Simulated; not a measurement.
# The vacancy V_N in AlN (F-43m) at charge +2, part 2 of 2

Aim: the structure, spin and electronic states of V_N in AlN (F-43m) with charge +2. The model is a cell of 54 host atoms with 1 N taken out.

Plane-wave PAW DFT, r2SCAN; relaxation and single points of a defect supercell at fixed charge in a uniform background.

So far: The structure; Geometry, r2SCAN.

## Step 3: Levels and charges at this geometry

Level of this step: plane-wave PAW DFT, r2SCAN; single point of a charged defect supercell on the structure relaxed with r2SCAN; PAW set soft_1.

Defect states can disperse in a cell of this size, so the energy is taken again at a 2×2×2 shifted mesh, on the relaxed structure. This run also reports how far each state near the gap is spread, and the spin density at the nuclei.

The sampling is now a 2×2×2 shifted mesh.

qp2_M1.point/input.yaml reads:

```yaml
crystal:
  checkpoint: "../qp2_M1.relax.run"
  host: checkpoint
total_charge: 2
basis:
  ecutwfc: 500
  xc_grid: 2
hamiltonian:
  xc: r2scan
  pseudopotentials: { kind: paw, paw: { folder: soft_1 } }
kpoints:
  mp_grid: { grid: [2, 2, 2], shift: [0.5, 0.5, 0.5] }
magnetization:
  spin_polarized: true
  initial_magnetization: 1
  spin_locking: { lock_magnetization: hard }
scf:
  occupations: { method: fermi_dirac, width: 0.01 }
  max_iter: 100
output:
  forces: true
  eigenvalues: true
  charged_corrections:
    epsilon: 4.64
    static_epsilon: 8.51
    defect_position: [0.416667, 0.416667, 0.416667]
  eigenstates: { localisation: true }
  populations: true
  efg: {}
checkpoint:
  read: "../qp2_M1.relax.run"
  write: "../qp2_M1.point.run"
  compress: false
  write_wavefunctions: false
  write_every: 100000
```

On the command line:

```bash
> dft run input.yaml --threads 4 --pin off --max-ram 7536MiB --backend cpu --events-out ev --progress --plain --runs-dir out
```

Numbers of over 12 decimals in the logs are rounded to 6 here.

Output:

```text
[...]
crystal.checkpoint: the structure is that of <dir>, a `relax` run, at its step 12: its result, under r2scan at a charge of 2 e; 53 atoms read, 0 with a starting moment; crystal.structure_sha256 for this input is
[...]
Crystal: 53 atoms, lattice volume = 513.928 Å³
Basis set: ecut = 500 eV, 13107 PW (Γ), exchange–correlation on 144×144×144 points (8 copies of the dense FFT grid, shifted against one another)
Bands: 158, of which v1, the nominal top of the filled ones, is band 105 counted from 1 (104 counted from 0)
Symmetry: 1 space group operations
[...]
k-points: 4 of 8 (time reversal used)
[...]
Stability of the state it starts from, as read at its close in the collinear treatment: not read, because the mixer in use, unlike msr1, does not test its closes by its own steps (another_mixer); its run was given moments
Starting moments: Σ|m| = 1 μB on 53 of 53 sites; this step starts from the density that it was given
[...]
SCF iter  10: F=-24693.382372 eV  HF=-24693.382372 eV  |F-HF|=4.07e-9  |Δ(HF+E_count)|=   8.89e-9  Δρ=8.96e-7 (↑8.96e-7 ↓8.64e-7)  dr2=1.07e-8  dr2_τ=1.10e-10  dr2_m=1.64e-10  M=1.000 μB ∫|m|=1.091 μB  ethr=1.71e-11  ⟨swp⟩=2.5  Hψ=2136  notcnv=0
SCF 1 converged in 10 iterations: F = -24693.382372 eV  dr2 = 1.07e-8
[...]
this state was not tested for a lower state beside it, because the mixer in use, unlike msr1, does not test its closes by its own steps (another_mixer; see scf.mixing.algorithm and scf.lower_state_search)
SCF converged after 10 iterations
Magnetization: 1.0000 μB (105.0000 up, 104.0000 down)
Absolute magnetization: 1.0946 μB (∫|ρ↑−ρ↓|, with the PAW one-centre terms)
[...]
Per-site moments (μB) at R_I (Å): [(-1.2771215837108117e-5, 0.755601), (0.00069254, 0.755158), (0.00142003, 0.755201), [... 50 left out ...]
Free energy (F): -24693.382372 eV
[...]
Internal energy: -24693.382372 eV  (E = F + TS)
E sigma→0 (E₀):  -24693.382372 eV
Fermi energy:    8.375834 (↑ 9.795269, ↓ 8.244329) eV
[...]
--- Forces (eV/Å), atoms counted from 1 ---
  atom   1  Al     0.04416932     0.04404919     0.04466794
  atom   2  N     -0.05715067    -0.05758475    -0.05937477
  [... 7 atoms left out ...]
  atom  10  N      0.01445195    -0.05810875    -0.05891262
  [... 1 atom left out ...]
  atom  12  N     -0.05075597    -0.01594940    -0.02642073
  [... 9 atoms left out ...]
  atom  22  N     -0.05858267     0.01480130    -0.05973274
  [... 1 atom left out ...]
  atom  24  N     -0.01773727    -0.05025834    -0.02947806
  [... 2 atoms left out ...]
  atom  27  Al     0.05758734     0.05918997     0.05782598
  atom  28  Al    -0.00041793    -0.00223417     0.07823684
  atom  29  N     -0.06813458    -0.06721437    -0.04934185
  [... 2 atoms left out ...]
  atom  32  Al     0.00008490     0.07664095    -0.00323663
  atom  33  N     -0.06539721    -0.04809317    -0.06612552
  [... 10 atoms left out ...]
  atom  44  Al     0.07470581    -0.00101756    -0.00230435
  [... 9 atoms left out ...]
  max |Σ_I F_I| component: 1.47e-2 eV/Å
--- PAW observables at the nuclei: V_zz in 10²¹ V/m², potentials from the cell's mean, atoms counted from 1 ---
  [... 18 lines on atoms farther from the defect left out ...]
  atom  10  N  V_zz =    +1.434117   η = 0.2933   by run symmetry: allowed
            electrostatic potential = -517.732128 V   contact ρ = 1410.962127 e/Å³   contact ρ_s (e/Å³): all electrons +0.064594, valence +0.095075
  [... 2 lines on atoms farther from the defect left out ...]
  atom  12  N  V_zz =    +1.391852   η = 0.3063   by run symmetry: allowed
[...]
atom  22  N  V_zz =    +1.435001   η = 0.2921   by run symmetry: allowed
[...]
atom  24  N  V_zz =    +1.391567   η = 0.3051   by run symmetry: allowed
[...]
atom  27  Al V_zz =    +8.200217   η = 0.0003   by run symmetry: allowed
[...]
atom  28  Al V_zz =    +8.080984   η = 0.0217   by run symmetry: allowed
[...]
atom  29  N  V_zz =    +1.429876   η = 0.3126   by run symmetry: allowed
[...]
atom  32  Al V_zz =    +8.078403   η = 0.0214   by run symmetry: allowed
[...]
atom  33  N  V_zz =    +1.431036   η = 0.3106   by run symmetry: allowed
[...]
atom  44  Al V_zz =    +8.076926   η = 0.0211   by run symmetry: allowed
[...]
--- Charged-cell corrections in eV (Makov–Payne, q = +2.000 e, ε = 4.640 of the electrons, 8.510 with the ions) ---
[...]
E_corr1          = +2.238048  (monopole, q²α_M/2εL)
  F Makov-Payne    = n/a  (the rows are of the electrons' constant alone; dft place-levels tells what screens the charge)
[...]
--- Band table (eV; the first three rows and the last of 8) ---
[...]
[... further k-points left out ...]
--- Löwdin populations: 53 sites ---
  site symbol       q [e]    m [muB]
     0     Al      1.8318    -0.0000
     1      N      6.0604     0.0009
  [... 7 atoms left out ...]
     9      N      6.0546     0.0285
  [... 1 atom left out ...]
    11      N      6.0542     0.0290
  [... 9 atoms left out ...]
    21      N      6.0545     0.0285
  [... 1 atom left out ...]
    23      N      6.0542     0.0290
  [... 2 atoms left out ...]
    26     Al      1.9084     0.1474
    27     Al      1.9116     0.1508
    28      N      6.0542     0.0287
  [... 2 atoms left out ...]
    31     Al      1.9117     0.1510
    32      N      6.0542     0.0287
  [... 10 atoms left out ...]
    43     Al      1.9117     0.1510
  [... 9 atoms left out ...]
  spilling = 0.008113 (of n_electrons = 209.000000)
```

The job ended after 87 s (4 threads of Arm Neoverse V2, shared host; peak memory 2.7 GiB; 5.5 min of CPU time).

Under r2SCAN at a 2×2×2 shifted mesh the largest force component on this structure is 0.08 eV/Å.

From eigenstates.tsv, first k-point; energies on the run's zero. The participation number counts the atoms that a state is spread over, of 53; bands count from 0.

| spin | band | energy (eV) | occupation | participation | largest share on | share |
| --- | --- | --- | --- | --- | --- | --- |
| down | 98 | 7.180 | 1.00 | 26.8 | N51 | 0.08 |
| down | 99 | 7.185 | 1.00 | 29.5 | N14 | 0.05 |
| down | 100 | 7.269 | 1.00 | 28.4 | N35 | 0.05 |
| down | 101 | 7.269 | 1.00 | 28.4 | N51 | 0.05 |
| down | 102 | 7.524 | 1.00 | 23.8 | N47 | 0.07 |
| down | 103 | 7.525 | 1.00 | 23.8 | N51 | 0.06 |
| down | 104 | 8.957 | 0.00 | 10.2 | Al28 | 0.15 |
| down | 105 | 12.456 | 0.00 | 21.3 | Al27 | 0.14 |
| down | 106 | 12.863 | 0.00 | 46.2 | Al28 | 0.04 |
| down | 107 | 12.864 | 0.00 | 46.2 | Al32 | 0.04 |
| down | 108 | 13.027 | 0.00 | 15.3 | Al28 | 0.17 |
| up | 99 | 7.170 | 1.00 | 28.5 | N14 | 0.06 |
| up | 100 | 7.260 | 1.00 | 27.6 | N49 | 0.05 |
| up | 101 | 7.260 | 1.00 | 27.6 | N51 | 0.06 |
| up | 102 | 7.426 | 1.00 | 16.4 | Al28 | 0.11 |
| up | 103 | 7.518 | 1.00 | 23.5 | N47 | 0.07 |
| up | 104 | 7.518 | 1.00 | 23.5 | N51 | 0.07 |
| up | 105 | 12.098 | 0.00 | 13.3 | Al27 | 0.20 |
| up | 106 | 12.555 | 0.00 | 10.8 | Al28 | 0.22 |
| up | 107 | 12.556 | 0.00 | 10.8 | Al32 | 0.19 |
| up | 108 | 12.879 | 0.00 | 46.9 | Al28 | 0.04 |
| up | 109 | 12.879 | 0.00 | 47.0 | Al3 | 0.04 |

Under r2SCAN at the first k-point of a 2×2×2 shifted mesh, the highest filled state is spin down, spread over 24 of 53 atoms, and the lowest empty one, 1.43 eV above it, is spin down, spread over 10 of 53 atoms.

Löwdin populations of the atoms near the centre, and their excess over far atoms of the same element, which can also hold differences between inequivalent host sites (the log counts sites from 0):

| atom | distance from the centre (Å) | electrons | excess |
| --- | --- | --- | --- |
| Al28 | 1.98 | 1.912 | 0.079 |
| Al44 | 1.99 | 1.912 | 0.079 |
| Al32 | 1.99 | 1.912 | 0.079 |
| Al27 | 2.00 | 1.908 | 0.076 |
| N29 | 2.98 | 6.054 | -0.013 |
| N24 | 2.98 | 6.054 | -0.013 |
| N12 | 2.98 | 6.054 | -0.013 |
| N22 | 2.99 | 6.055 | -0.013 |

The atoms' spheres hold 0.30 of the 1 μB, none over 0.03 μB.

Isotropic hyperfine couplings from the contact spin densities (Fermi contact term with core polarisation, no dipolar part), the largest:

| atom | isotope | distance from the centre (Å) | contact spin density (e/Å³) | A (MHz) |
| --- | --- | --- | --- | --- |
| Al44 | 27Al | 1.99 | 0.129 | 22.2 |
| Al32 | 27Al | 1.99 | 0.128 | 22.2 |
| Al28 | 27Al | 1.98 | 0.128 | 22.1 |
| Al27 | 27Al | 2.00 | 0.125 | 21.6 |
| Al21 | 27Al | 4.62 | 0.0553 | 9.5 |
| Al9 | 27Al | 4.62 | 0.0552 | 9.5 |
| Al25 | 27Al | 4.61 | 0.0551 | 9.5 |
| Al3 | 27Al | 4.62 | 0.0508 | 8.8 |
| Al19 | 27Al | 4.61 | 0.0507 | 8.8 |
| Al7 | 27Al | 4.61 | 0.0507 | 8.8 |

From the caveats of place-levels on the r2SCAN run of this state at a 2×2×2 shifted mesh, each cut to its opening words:

- charge +2 (1 μB): it parts from the run at its places by a charge that spreads by about 1.4 Å along one vector (1.3 Å or more is wide), by its potential at epsilon 4.64, taken [...]
- charge +2 (1 μB): its alignment with the host at atomic sites is doubtful: the mean over the far sites moves by -0.3375 eV from their farther parts to their nearer, more than [...]
- charge +2 (1 μB): flagged: stability check not made

## Step 4: Results

```json
{
 "charge": "+2",
 "total moment": "1.00 μB, locked in the input",
 "energy gained in the first finished relaxation of this state as set up": "2.04 eV, from the randomly displaced start",
 "largest displacement from the ideal sites": "0.16 Å",
 "atoms nearest to the centre": "Al 1.98, Al 1.99, Al 1.99, Al 2.00, N 2.98, N 2.98, N 2.98, N 2.99, N 2.99, N 2.99, N 2.99, N 2.99, N 2.99, N 2.99 Å",
 "highest filled state at the first k-point": "spin down, spread over 24 of 53 atoms",
 "lowest empty state at the first k-point": "1.43 eV above it, spin down, spread over 10 of 53 atoms"
}
```

In words: At charge +2 the cell relaxes by 2.04 eV from its start (a figure that depends in part on that start) in its first finished relaxation; after the last one (r2SCAN) atoms stand up to 0.16 Å from the ideal sites; at the first k-point the highest filled state is spread over 24 of 53 atoms and the lowest empty one lies 1.43 eV above it. place-levels (r2SCAN) holds charge +2 at 1 μB, and puts (+3/+2) at -0.69 eV and (+2/+1) at -0.06 eV above the valence top, with a gap of 3.99 eV. The energy fell by 2.043 eV from the randomly displaced start; against the sites as typed, Al27 ends farthest off, by 0.16 Å, once the mean shift is taken out. Against a neutral run at the same places, place-levels reads the difference in charge as wide (1.41 Å where it is widest against the cell, wide from 1.27 Å); the carrier so read can be that of either run. What this leaves open: the images are only 9.0 Å apart; r2SCAN makes the gap too small and tends to spread out bound carriers.

[Logs are printed without paths, hosts, clocks, repeated set-up lines and the standing remarks that a program may print on its own settings, such as how far it seeks lower states.]

[Hosts, paths, dates, database ids (printed as entryN), source tags and the programs' standing remarks are cut or masked in the printed files.]

[A defect's name tells the site on which it was built; relaxed atoms can leave that site.]

[For some hosts the program warned that the k-mesh of the response run may be too coarse for force constants and the static dielectric constant; such warnings are not shown here.]
